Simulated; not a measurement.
# ZnO (P6_3mc): Ge_O, q = 0

How does the lattice of ZnO (P6_3mc) respond to Ge_O at charge 0, and which states lie at the filling edge? The model is a cell of 72 host atoms with 1 O taken out and 1 Ge put in.

Main program and level: unnamed code; plane-wave PAW DFT, r2SCAN and PBEsol; relaxation and single points of a defect supercell.

**1. The starting structure**

The cell holds 72 atoms: 36 Zn, 35 O and 1 Ge. Cell: a = 9.705 Å, b = 9.705 Å, c = 10.424 Å, α = 90.0°, β = 90.0°, γ = 120.0°. It derives from ZnO (space group P6_3mc). Nearest the centre at fractional (0.556, 0.444, 0.440): Ge35 at 0.00 Å, Zn30 at 1.97 Å, Zn62 at 1.97 Å, Zn38 at 1.97 Å, Zn33 at 1.98 Å, O32 at 3.21 Å, O64 at 3.21 Å, O28 at 3.21 Å.

Known beforehand: the electronic dielectric constant, (5.30, 5.30, 5.34), and the static one, (10.07, 10.07, 10.93), from a response run on this crystal (DFPT, PBEsol) at that run's own cell.

The cell's shortest repeat is 9.7 Å.

**2. Geometry, r2SCAN**

Random displacements of about 0.05 Å break the site symmetry at the start, so that the relaxation can reach a distorted minimum if there is one. Forces are taken at one point at (¼, ¼, ¼).

A first try with fixed occupations did not converge (100 cycles in all, 2.8 min). This run has a Fermi–Dirac width of 0.01 eV.

q0.relax_smeared/input.yaml reads:

```yaml
crystal:
  lattice:
    - [9.70468648, 0.0, 0.0]
    - [-4.85234324, 8.40450503, 0.0]
    - [0.0, 0.0, 10.424417]
  atoms:
    - { symbol: Zn, position: [0.22222222, 0.11111111, 0.25020876] }
    - { symbol: Zn, position: [0.11111111, 0.22222222, 0.00020876] }
    - { symbol: O, position: [0.22222222, 0.11111111, 0.43994624] }
    - { symbol: O, position: [0.11111111, 0.22222222, 0.18994624] }
    - { symbol: Zn, position: [0.22222222, 0.11111111, 0.75020876] }
    - { symbol: Zn, position: [0.11111111, 0.22222222, 0.50020876] }
    - { symbol: O, position: [0.22222222, 0.11111111, 0.93994624] }
    - { symbol: O, position: [0.11111111, 0.22222222, 0.68994624] }
    - { symbol: Zn, position: [0.22222222, 0.44444444, 0.25020876] }
    - { symbol: Zn, position: [0.11111111, 0.55555556, 0.00020876] }
    - { symbol: O, position: [0.22222222, 0.44444444, 0.43994624] }
    - { symbol: O, position: [0.11111111, 0.55555556, 0.18994624] }
    - { symbol: Zn, position: [0.22222222, 0.44444444, 0.75020876] }
    - { symbol: Zn, position: [0.11111111, 0.55555556, 0.50020876] }
    - { symbol: O, position: [0.22222222, 0.44444444, 0.93994624] }
    - { symbol: O, position: [0.11111111, 0.55555556, 0.68994624] }
    - { symbol: Zn, position: [0.22222222, 0.77777778, 0.25020876] }
    - { symbol: Zn, position: [0.11111111, 0.88888889, 0.00020876] }
    - { symbol: O, position: [0.22222222, 0.77777778, 0.43994624] }
    - { symbol: O, position: [0.11111111, 0.88888889, 0.18994624] }
    - { symbol: Zn, position: [0.22222222, 0.77777778, 0.75020876] }
    - { symbol: Zn, position: [0.11111111, 0.88888889, 0.50020876] }
    - { symbol: O, position: [0.22222222, 0.77777778, 0.93994624] }
    - { symbol: O, position: [0.11111111, 0.88888889, 0.68994624] }
    - { symbol: Zn, position: [0.55555556, 0.11111111, 0.25020876] }
    - { symbol: Zn, position: [0.44444444, 0.22222222, 0.00020876] }
    - { symbol: O, position: [0.55555556, 0.11111111, 0.43994624] }
    - { symbol: O, position: [0.44444444, 0.22222222, 0.18994624] }
    - { symbol: Zn, position: [0.55555556, 0.11111111, 0.75020876] }
    - { symbol: Zn, position: [0.44444444, 0.22222222, 0.50020876] }
    - { symbol: O, position: [0.55555556, 0.11111111, 0.93994624] }
    - { symbol: O, position: [0.44444444, 0.22222222, 0.68994624] }
    - { symbol: Zn, position: [0.55555556, 0.44444444, 0.25020876] }
    - { symbol: Zn, position: [0.44444444, 0.55555556, 0.00020876] }
    - { symbol: Ge, position: [0.55555556, 0.44444444, 0.43994624] }
    - { symbol: O, position: [0.44444444, 0.55555556, 0.18994624] }
    - { symbol: Zn, position: [0.55555556, 0.44444444, 0.75020876] }
    - { symbol: Zn, position: [0.44444444, 0.55555556, 0.50020876] }
    - { symbol: O, position: [0.55555556, 0.44444444, 0.93994624] }
    - { symbol: O, position: [0.44444444, 0.55555556, 0.68994624] }
    - { symbol: Zn, position: [0.55555556, 0.77777778, 0.25020876] }
    - { symbol: Zn, position: [0.44444444, 0.88888889, 0.00020876] }
    - { symbol: O, position: [0.55555556, 0.77777778, 0.43994624] }
    - { symbol: O, position: [0.44444444, 0.88888889, 0.18994624] }
    - { symbol: Zn, position: [0.55555556, 0.77777778, 0.75020876] }
    - { symbol: Zn, position: [0.44444444, 0.88888889, 0.50020876] }
    - { symbol: O, position: [0.55555556, 0.77777778, 0.93994624] }
    - { symbol: O, position: [0.44444444, 0.88888889, 0.68994624] }
    - { symbol: Zn, position: [0.88888889, 0.11111111, 0.25020876] }
    - { symbol: Zn, position: [0.77777778, 0.22222222, 0.00020876] }
    - { symbol: O, position: [0.88888889, 0.11111111, 0.43994624] }
    - { symbol: O, position: [0.77777778, 0.22222222, 0.18994624] }
    - { symbol: Zn, position: [0.88888889, 0.11111111, 0.75020876] }
    - { symbol: Zn, position: [0.77777778, 0.22222222, 0.50020876] }
    - { symbol: O, position: [0.88888889, 0.11111111, 0.93994624] }
    - { symbol: O, position: [0.77777778, 0.22222222, 0.68994624] }
    - { symbol: Zn, position: [0.88888889, 0.44444444, 0.25020876] }
    - { symbol: Zn, position: [0.77777778, 0.55555556, 0.00020876] }
    - { symbol: O, position: [0.88888889, 0.44444444, 0.43994624] }
    - { symbol: O, position: [0.77777778, 0.55555556, 0.18994624] }
    - { symbol: Zn, position: [0.88888889, 0.44444444, 0.75020876] }
    - { symbol: Zn, position: [0.77777778, 0.55555556, 0.50020876] }
    - { symbol: O, position: [0.88888889, 0.44444444, 0.93994624] }
    - { symbol: O, position: [0.77777778, 0.55555556, 0.68994624] }
    - { symbol: Zn, position: [0.88888889, 0.77777778, 0.25020876] }
    - { symbol: Zn, position: [0.77777778, 0.88888889, 0.00020876] }
    - { symbol: O, position: [0.88888889, 0.77777778, 0.43994624] }
    - { symbol: O, position: [0.77777778, 0.88888889, 0.18994624] }
    - { symbol: Zn, position: [0.88888889, 0.77777778, 0.75020876] }
    - { symbol: Zn, position: [0.77777778, 0.88888889, 0.50020876] }
    - { symbol: O, position: [0.88888889, 0.77777778, 0.93994624] }
    - { symbol: O, position: [0.77777778, 0.88888889, 0.68994624] }
  host:
    repeats: [3, 3, 2]
    atoms:
      - { symbol: Zn, position: [0.66666667, 0.33333333, 0.50041752] }
      - { symbol: Zn, position: [0.33333333, 0.66666667, 0.00041752] }
      - { symbol: O, position: [0.66666667, 0.33333333, 0.87989248] }
      - { symbol: O, position: [0.33333333, 0.66666667, 0.37989248] }
basis:
  ecutwfc: 500
  xc_grid: 2
hamiltonian:
  xc: r2scan
  pseudopotentials: { kind: paw, paw: { folder: soft_1 } }
kpoints:
  mp_grid: { grid: [1, 1, 1], shift: [0.25, 0.25, 0.25] }
scf:
  occupations: { method: fermi_dirac, width: 0.01 }
  max_iter: 100
output:
  forces: true
  charged_corrections:
    epsilon: [5.3, 5.3, 5.34]
    static_epsilon: [10.07, 10.07, 10.93]
    defect_position: [0.555556, 0.444444, 0.439946]
relax:
  f_tol: 0.02
  max_steps: 80
  random_displacement: { amplitude: 0.05, seed: 5746 }
checkpoint:
  write: "../q0.relax_smeared.run"
  compress: false
  write_wavefunctions: true
  write_every: 100000
```

Started as:

```
$ dft run input.yaml --threads 4 --pin off --max-ram 15073MiB --backend cpu --events-out ev --progress --plain --runs-dir out
```

Numbers of over 12 decimals in the logs are rounded to 6 here.

The log of the run:

```text
[... repeated set-up lines and file paths are left out, and long positions are rounded to six places ...]
Engine: dft, aarch64-unknown-linux-gnu
Pseudopotentials: kind: paw
Pseudopotential: Zn, paw, valence charge 12, recommended cutoff 500 eV (meta_gga), soft_1/Zn.paw
Pseudopotential: O, paw, valence charge 6, recommended cutoff 500 eV (meta_gga), soft_1/O.paw
Pseudopotential: Ge, paw, valence charge 14, recommended cutoff 500 eV (meta_gga), soft_1/Ge.paw
Functional definition: r2SCAN
  parameter k0 = 0.174
  parameter k1 = 0.065
  parameter a1 = 4.9479
  exchange = r2scan_x(k0 = k0, k1 = k1, a1 = a1)
  correlation = r2scan_c
Crystal: 72 atoms, lattice volume = 850.248 Å³
Basis set: ecut = 500 eV, 21561 PW (Γ), exchange–correlation on 144×144×160 points (8 copies of the dense FFT grid, shifted against one another)
Bands: 400, of which v1, the nominal top of the filled ones, is band 328 counted from 1 (327 counted from 0)
Symmetry: 1 space group operations
k-points: 1
Non-local potential: Zn, projectors of the file, l = 0: 2, l = 1: 2, l = 2: 3, l = 3: 1
Non-local potential: O, projectors of the file, l = 0: 2, l = 1: 2, l = 2: 1
Non-local potential: Ge, projectors of the file, l = 0: 2, l = 1: 2, l = 2: 3, l = 3: 1
PAW form: soft (Blöchl's): semilocal exchange-correlation on the pseudo side does not see the compensation charge
PAW frozen core: Zn, regenerated for the run's functional (the file was generated under x = pbe(κ = 0.804, μ = 0.219515), c = pbe(β = 0.066725))
PAW frozen core: O, regenerated for the run's functional (the file was generated under x = pbe(κ = 0.804, μ = 0.219515), c = pbe(β = 0.066725))
PAW frozen core: Ge, regenerated for the run's functional (the file was generated under x = pbe(κ = 0.804, μ = 0.219515), c = pbe(β = 0.066725))
PAW one-centre angular grid: Zn, 590 points (default); XC on 160 Gauss nodes
PAW one-centre angular grid: O, 302 points (default); XC on 160 Gauss nodes
PAW one-centre angular grid: Ge, 590 points (default); XC on 160 Gauss nodes
Initial density: superposition of atomic densities (chi_scale 0.1, normalization cell, long waves kept (reshape's long-wave potential 0.63 eV rms))
Initial wavefunctions: pseudopotential atomic-orbital guess
Functional: x = r2scan, c = r2scan; τ floored in thin density (d = 2e-4 eV/Å³)
SCF iter   1: F=—  HF=-143966.819304 eV  |F-HF|=—  |Δ(HF+E_count)|=         —  Δρ=1.23e-1  dr2=1.10e2  dr2_τ=1.40e0  ethr=3.10e-3  ⟨swp⟩=9.0  Hψ=2086  notcnv=0
preconditioner: auto → Resta (q_TF=auto, 2.613 Å⁻¹)  ε∞=5.7  [insulator: Δε(μ)=0.091 eV  Ē_g=15.050 eV  σ=0.010 eV  W_gap=0.98  n_scr=242 (ndim 8)  ℏωp=32.6 eV  f_vac=0.000  D(μ)=4.16/eV (n_scr^D=8)  ε∞_Penn≈5.7]
SCF iter   2: F=—  HF=-143943.661715 eV  |F-HF|=—  |Δ(HF+E_count)|=    2.32e1  Δρ=3.40e-2  dr2=1.33e1  dr2_τ=5.22e-1  ethr=3.10e-3  ⟨swp⟩=3.0  Hψ=801  notcnv=0  defer=65
SCF iter   3: F=—  HF=-143942.137725 eV  |F-HF|=—  |Δ(HF+E_count)|=    1.52e0  Δρ=2.57e-2  dr2=6.04e0  dr2_τ=2.16e-1  ethr=2.03e-3  ⟨swp⟩=2.0  Hψ=795  notcnv=0  defer=65
SCF iter   4: F=—  HF=-143941.880091 eV  |F-HF|=—  |Δ(HF+E_count)|=   2.58e-1  Δρ=1.62e-2  dr2=2.46e0  dr2_τ=1.63e-1  ethr=9.21e-4  ⟨swp⟩=3.0  Hψ=644  notcnv=0  defer=65
SCF iter   5: F=—  HF=-143941.681683 eV  |F-HF|=—  |Δ(HF+E_count)|=   1.98e-1  Δρ=7.74e-3  dr2=4.27e-1  dr2_τ=1.24e-2  ethr=3.75e-4  ⟨swp⟩=2.0  Hψ=754  notcnv=0  defer=65
SCF iter   6: F=—  HF=-143941.870254 eV  |F-HF|=—  |Δ(HF+E_count)|=   1.89e-1  Δρ=1.05e-2  dr2=1.19e0  dr2_τ=3.28e-2  ethr=6.51e-5  ⟨swp⟩=3.0  Hψ=639  notcnv=0  defer=65  recentre
SCF iter   7: F=—  HF=-143941.811834 eV  |F-HF|=—  |Δ(HF+E_count)|=   5.84e-2  Δρ=5.27e-3  dr2=3.82e-1  dr2_τ=7.35e-3  ethr=6.51e-5  ⟨swp⟩=3.0  Hψ=631  notcnv=0  defer=65
SCF iter   8: F=—  HF=-143941.800221 eV  |F-HF|=—  |Δ(HF+E_count)|=   1.16e-2  Δρ=3.49e-3  dr2=1.66e-1  dr2_τ=3.40e-3  ethr=5.82e-5  ⟨swp⟩=2.0  Hψ=630  notcnv=0  defer=65
SCF iter   9: F=—  HF=-143941.795821 eV  |F-HF|=—  |Δ(HF+E_count)|=   4.40e-3  Δρ=1.01e-3  dr2=1.12e-2  dr2_τ=2.38e-4  ethr=2.54e-5  ⟨swp⟩=2.0  Hψ=341  notcnv=0  defer=65
SCF iter  10: F=—  HF=-143941.796221 eV  |F-HF|=—  |Δ(HF+E_count)|=   4.00e-4  Δρ=3.95e-4  dr2=1.53e-3  dr2_τ=5.38e-5  ethr=1.71e-6  ⟨swp⟩=2.0  Hψ=630  notcnv=0  defer=65
SCF iter  11: F=—  HF=-143941.797286 eV  |F-HF|=—  |Δ(HF+E_count)|=   1.07e-3  Δρ=2.65e-4  dr2=6.09e-4  dr2_τ=3.37e-5  ethr=2.34e-7  ⟨swp⟩=2.0  Hψ=689  notcnv=0  defer=65
SCF iter  12: F=—  HF=-143941.797336 eV  |F-HF|=—  |Δ(HF+E_count)|=   4.96e-5  Δρ=3.57e-4  dr2=1.67e-3  dr2_τ=3.35e-5  ethr=9.29e-8  ⟨swp⟩=2.0  Hψ=632  notcnv=0  defer=65  recentre
SCF iter  13: F=—  HF=-143941.797290 eV  |F-HF|=—  |Δ(HF+E_count)|=   4.58e-5  Δρ=1.12e-4  dr2=1.33e-4  dr2_τ=2.01e-6  ethr=9.29e-8  ⟨swp⟩=2.0  Hψ=624  notcnv=0  defer=65
SCF iter  14: F=—  HF=-143941.797282 eV  |F-HF|=—  |Δ(HF+E_count)|=   7.83e-6  Δρ=3.68e-5  dr2=1.32e-5  dr2_τ=5.00e-7  ethr=2.02e-8  ⟨swp⟩=2.0  Hψ=624  notcnv=0  defer=65
SCF iter  15: F=-143941.797281 eV  HF=-143941.797284 eV  |F-HF|=2.54e-6  |Δ(HF+E_count)|=   1.30e-6  Δρ=1.91e-5  dr2=4.59e-6  dr2_τ=1.13e-7  ethr=1.52e-9  ⟨swp⟩=4.0  Hψ=1350  notcnv=0
SCF 1 converged in 15 iterations: F = -143941.797281 eV  dr2 = 4.59e-6
  greatest PAW one-centre occupation: 0.999 electrons in one spin orbital (limit 2), on the Ge atom at site 34 (counted from 0), in its partial waves of l = 2
relax step   1: F+E_penalty+E_count = -143941.79728116 eV  Δ(F+E_penalty+E_count) = +0.000e0 eV  max|allowed force component| = 7.632e0 eV/Å  Δτ_max = 0.0000 Å  (15 SCF iters, dr2 threshold 1.00e-5 eV, accepted)
[... the SCF cycles and remarks between the steps are left out from here to the last step ...]
relax step   2: F+E_penalty+E_count = -143945.72537001 eV  Δ(F+E_penalty+E_count) = -3.928e0 eV  max|allowed force component| = 2.233e0 eV/Å  Δτ_max = 0.1960 Å  (13 SCF iters, dr2 threshold 1.00e-4 eV, accepted)
relax step   3: F+E_penalty+E_count = -143946.98529993 eV  Δ(F+E_penalty+E_count) = -1.260e0 eV  max|allowed force component| = 8.041e-1 eV/Å  Δτ_max = 0.2000 Å  (9 SCF iters, dr2 threshold 1.00e-4 eV, accepted)
relax step   4: F+E_penalty+E_count = -143947.20484352 eV  Δ(F+E_penalty+E_count) = -2.195e-1 eV  max|allowed force component| = 5.239e-1 eV/Å  Δτ_max = 0.1948 Å  (7 SCF iters, dr2 threshold 5.54e-5 eV, accepted)
relax step   5: F+E_penalty+E_count = -143947.27701114 eV  Δ(F+E_penalty+E_count) = -7.217e-2 eV  max|allowed force component| = 6.115e-2 eV/Å  Δτ_max = 0.0777 Å  (6 SCF iters, dr2 threshold 3.56e-5 eV, accepted)
relax step   6: F+E_penalty+E_count = -143947.28177096 eV  Δ(F+E_penalty+E_count) = -4.760e-3 eV  max|allowed force component| = 4.240e-2 eV/Å  Δτ_max = 0.0115 Å  (8 SCF iters, accepted)
relax step   7: F+E_penalty+E_count = -143947.28305836 eV  Δ(F+E_penalty+E_count) = -1.287e-3 eV  max|allowed force component| = 3.712e-2 eV/Å  Δτ_max = 0.0331 Å  (9 SCF iters, accepted)
relax step   8: F+E_penalty+E_count = -143947.28407158 eV  Δ(F+E_penalty+E_count) = -1.013e-3 eV  max|allowed force component| = 1.144e-2 eV/Å  Δτ_max = 0.0114 Å  (6 SCF iters, dr2 threshold 6.62e-7 eV, accepted)
iter 1 solved again at ethr=1.00e-10 eV; its pass at ethr=3.10e-3 eV (dr2=6.57e-7 eV) is discarded
SCF iter   1: F=—  HF=-143947.284072 eV  |F-HF|=—  |Δ(HF+E_count)|=         —  Δρ=9.10e-6  dr2=6.57e-7  dr2_τ=4.12e-8  ethr=1.00e-10  ⟨swp⟩=1.0  Hψ=1109  notcnv=0  defer=65
SCF iter   2: F=—  HF=-143947.284072 eV  |F-HF|=—  |Δ(HF+E_count)|=   7.16e-8  Δρ=4.62e-6  dr2=2.28e-7  dr2_τ=6.19e-9  ethr=1.00e-10  ⟨swp⟩=2.0  Hψ=663  notcnv=0  defer=65
SCF iter   3: F=-143947.284072 eV  HF=-143947.284072 eV  |F-HF|=4.74e-9  |Δ(HF+E_count)|=   1.04e-8  Δρ=2.77e-6  dr2=9.77e-8  dr2_τ=1.30e-9  ethr=1.52e-11  ⟨swp⟩=4.0  Hψ=1348  notcnv=0
SCF 9 converged in 3 iterations: F = -143947.284072 eV  dr2 = 9.77e-8
relax step   9: F+E_penalty+E_count = -143947.28407188 eV  Δ(F+E_penalty+E_count) = -2.995e-7 eV  max|allowed force component| = 1.166e-2 eV/Å  Δτ_max = 0.0000 Å  (3 SCF iters, accepted)
NSCF: frozen V_eff on 1 k-points
the band table was solved once a step of the walk had ended and its energy, with any forces and stress, was formed, with the checks that follow a solve (1405 applications of the Hamiltonian). They found nothing against the state; [...]
iter 1 solved again at ethr=1.49e-11 eV; its pass at ethr=3.10e-3 eV (dr2=9.77e-8 eV) is discarded
SCF iter   1: F=—  HF=-143947.284072 eV  |F-HF|=—  |Δ(HF+E_count)|=         —  Δρ=2.77e-6  dr2=9.76e-8  dr2_τ=1.31e-9  ethr=1.49e-11  ⟨swp⟩=1.0  Hψ=1109  notcnv=0
SCF iter   2: F=-143947.284072 eV  HF=-143947.284072 eV  |F-HF|=0.00e0  |Δ(HF+E_count)|=   9.23e-9  Δρ=1.88e-6  dr2=4.83e-8  dr2_τ=6.00e-10  ethr=1.49e-11  ⟨swp⟩=3.0  Hψ=1060  notcnv=0
SCF 10 converged in 2 iterations: F = -143947.284072 eV  dr2 = 4.83e-8
NSCF: frozen V_eff on 1 k-points
the band table was solved once a step of the walk had ended and its energy, with any forces and stress, was formed, with the checks that follow a solve (1127 applications of the Hamiltonian). They found nothing against the state; [...]
SCF converged after 2 iterations
Free energy (F): -143947.284072 eV
Harris-Foulkes:  -143947.284072 eV  (|F-HF|=0.00e0)
Internal energy: -143947.284072 eV  (E = F + TS)
E sigma→0 (E₀):  -143947.284072 eV
Fermi energy:    8.526153 eV
--- Per-component energies (eV) ---
  E_band       = 831.984026
  E_kinetic    = 11280.205496
  E_local      = -81342.166823  (includes V_loc(G=0)·N_el)
  E_nonlocal   = 31965.185915
  E_hartree    = 30887.475314
  E_xc         = -5047.499998
  E_vxc        = -5462.707489  (∫ρ·V_xc dr)
  E_paw        = -76855.881555  (= ΣΔE_a)
  E_vpaw       = -17704.100985  (= ΣTr[D̂ρ^β])
  E_aug_tail   = 0.011267  (compensation charges beyond the density's cutoff)
  E_vtau       = 320.605665  (kinetic-family band-sum trace: ∫τ·v_τ [+ j·A + Jᵃ·Aᵃ] dr)
  E_ewald      = -54825.835780
  E_core_change = -8.777907  (= ΣΔE_core)
  E_smearing   = -0.000000  (= −TS)
  E_closure    = 0.000000  (closes the sum)
  Σ components = -143947.284072   (vs F -143947.284072, Δ=0.00e0)
--- Forces (eV/Å), atoms counted from 1 ---
  atom   1  Zn     0.00091538    -0.00167234    -0.00207951
  atom   2  Zn     0.00377652    -0.00017444    -0.00191111
  [... 25 atoms left out ...]
  atom  28  O      0.00242748    -0.00502774    -0.00192046
  [... 1 atom left out ...]
  atom  30  Zn    -0.00840852     0.00318284     0.00656278
  [... 1 atom left out ...]
  atom  32  O     -0.00200678     0.00512971    -0.00472594
  atom  33  Zn    -0.00086633     0.00635176    -0.00381137
  [... 1 atom left out ...]
  atom  35  Ge    -0.00225852    -0.00047023     0.00188720
  [... 2 atoms left out ...]
  atom  38  Zn     0.00329223    -0.00514101     0.00129133
  [... 1 atom left out ...]
  atom  40  O      0.00264698    -0.00006158    -0.00123375
  [... 19 atoms left out ...]
  atom  60  O      0.00338555     0.00118606     0.00099872
  [... 1 atom left out ...]
  atom  62  Zn    -0.01172942    -0.00448609    -0.00792682
  [... 1 atom left out ...]
  atom  64  O     -0.00520452     0.00089055     0.00414012
  [... 8 atoms left out ...]
  max |Σ_I F_I| component: 1.55e-2 eV/Å
--- Band table (eV) ---
  k-point 0: bands = ["-15.9495", "-15.8860", "-15.8780", "-15.6149", [... 392 left out ...] "17.7808", "17.8486", "17.9125", "17.9696"]
--- Relaxed structure (9 steps of the walk, 9 accepted, 0 SCFs on fresh bases) ---
  F+E_penalty+E_count = -143947.28407188 eV   max|allowed force component| = 1.166e-2 eV/Å
  atoms:
    - { symbol: Zn, position: [0.225735, 0.111446, 0.248747] }
    - { symbol: Zn, position: [0.108291, 0.220103, 0.005252] }
    [... 25 atoms left out ...]
    - { symbol: O, position: [0.436418, 0.204038, 0.168807] }
    [... 1 atom left out ...]
    - { symbol: Zn, position: [0.411741, 0.192976, 0.510590] }
    [... 1 atom left out ...]
    - { symbol: O, position: [0.439673, 0.215141, 0.698034] }
    - { symbol: Zn, position: [0.567592, 0.433213, 0.202904] }
    [... 1 atom left out ...]
    - { symbol: Ge, position: [0.556310, 0.445326, 0.422780] }
    [... 2 atoms left out ...]
    - { symbol: Zn, position: [0.430907, 0.567371, 0.528872] }
    [... 1 atom left out ...]
    - { symbol: O, position: [0.439008, 0.560566, 0.713325] }
    [... 19 atoms left out ...]
    - { symbol: O, position: [0.796698, 0.564131, 0.168299] }
    [... 1 atom left out ...]
    - { symbol: Zn, position: [0.808530, 0.588525, 0.510546] }
    [... 1 atom left out ...]
    - { symbol: O, position: [0.784908, 0.560262, 0.697977] }
    [... 8 atoms left out ...]
```

Wall time 5.1 min (4 threads of Arm Neoverse V2, shared host); peak memory 2.9 GiB; 20 min of CPU time.

The steps of the relaxation:

| step | energy less that of the first step (eV) | largest force component (eV/Å) |
| --- | --- | --- |
| 1 | 0.0000 | 7.6320 |
| 2 | -3.9281 | 2.2334 |
| 3 | -5.1880 | 0.8041 |
| 4 | -5.4076 | 0.5239 |
| 5 | -5.4797 | 0.0612 |
| 6 | -5.4845 | 0.0424 |
| 7 | -5.4858 | 0.0371 |
| 8 | -5.4868 | 0.0114 |
| 9 | -5.4868 | 0.0117 |

The atoms that moved most (Å, from the sites as typed, ahead of the random displacement, the mean shift of all atoms taken out):

| atom | dx | dy | dz | length |
| --- | --- | --- | --- | --- |
| Zn33 | 0.173 | -0.095 | -0.496 | 0.534 |
| Zn38 | -0.188 | 0.098 | 0.296 | 0.364 |
| Zn62 | 0.140 | 0.276 | 0.105 | 0.327 |
| Zn30 | -0.174 | -0.247 | 0.105 | 0.320 |
| O60 | 0.143 | 0.071 | -0.229 | 0.279 |
| O28 | 0.012 | -0.154 | -0.224 | 0.272 |
| O40 | -0.076 | 0.041 | 0.240 | 0.256 |
| Zn58 | 0.061 | 0.034 | -0.199 | 0.211 |

The largest force component ends at 0.0117 eV/Å, within the tolerance of 0.02 eV/Å. The energy fell by 5.49 eV, counted from the randomly displaced start.

Neighbours of Ge35 at the end:

| atom | distance (Å) |
| --- | --- |
| Zn33 | 2.300 |
| Zn62 | 2.315 |
| Zn30 | 2.317 |
| Zn38 | 2.356 |
| O36 | 3.071 |
| O59 | 3.217 |
| O27 | 3.219 |
| O43 | 3.238 |
| O11 | 3.255 |

[end of part 1 of 2]

[Logs are printed without paths, hosts, clocks, repeated set-up lines and the standing remarks that a program may print on its own settings, such as how far it seeks lower states.]

[Hosts, paths, dates, database ids (printed as entryN), source tags and the programs' standing remarks are cut or masked in the printed files.]

[A defect's name tells the site on which it was built; relaxed atoms can leave that site.]

[For some hosts the program warned that the k-mesh of the response run may be too coarse for force constants and the static dielectric constant; such warnings are not shown here.]
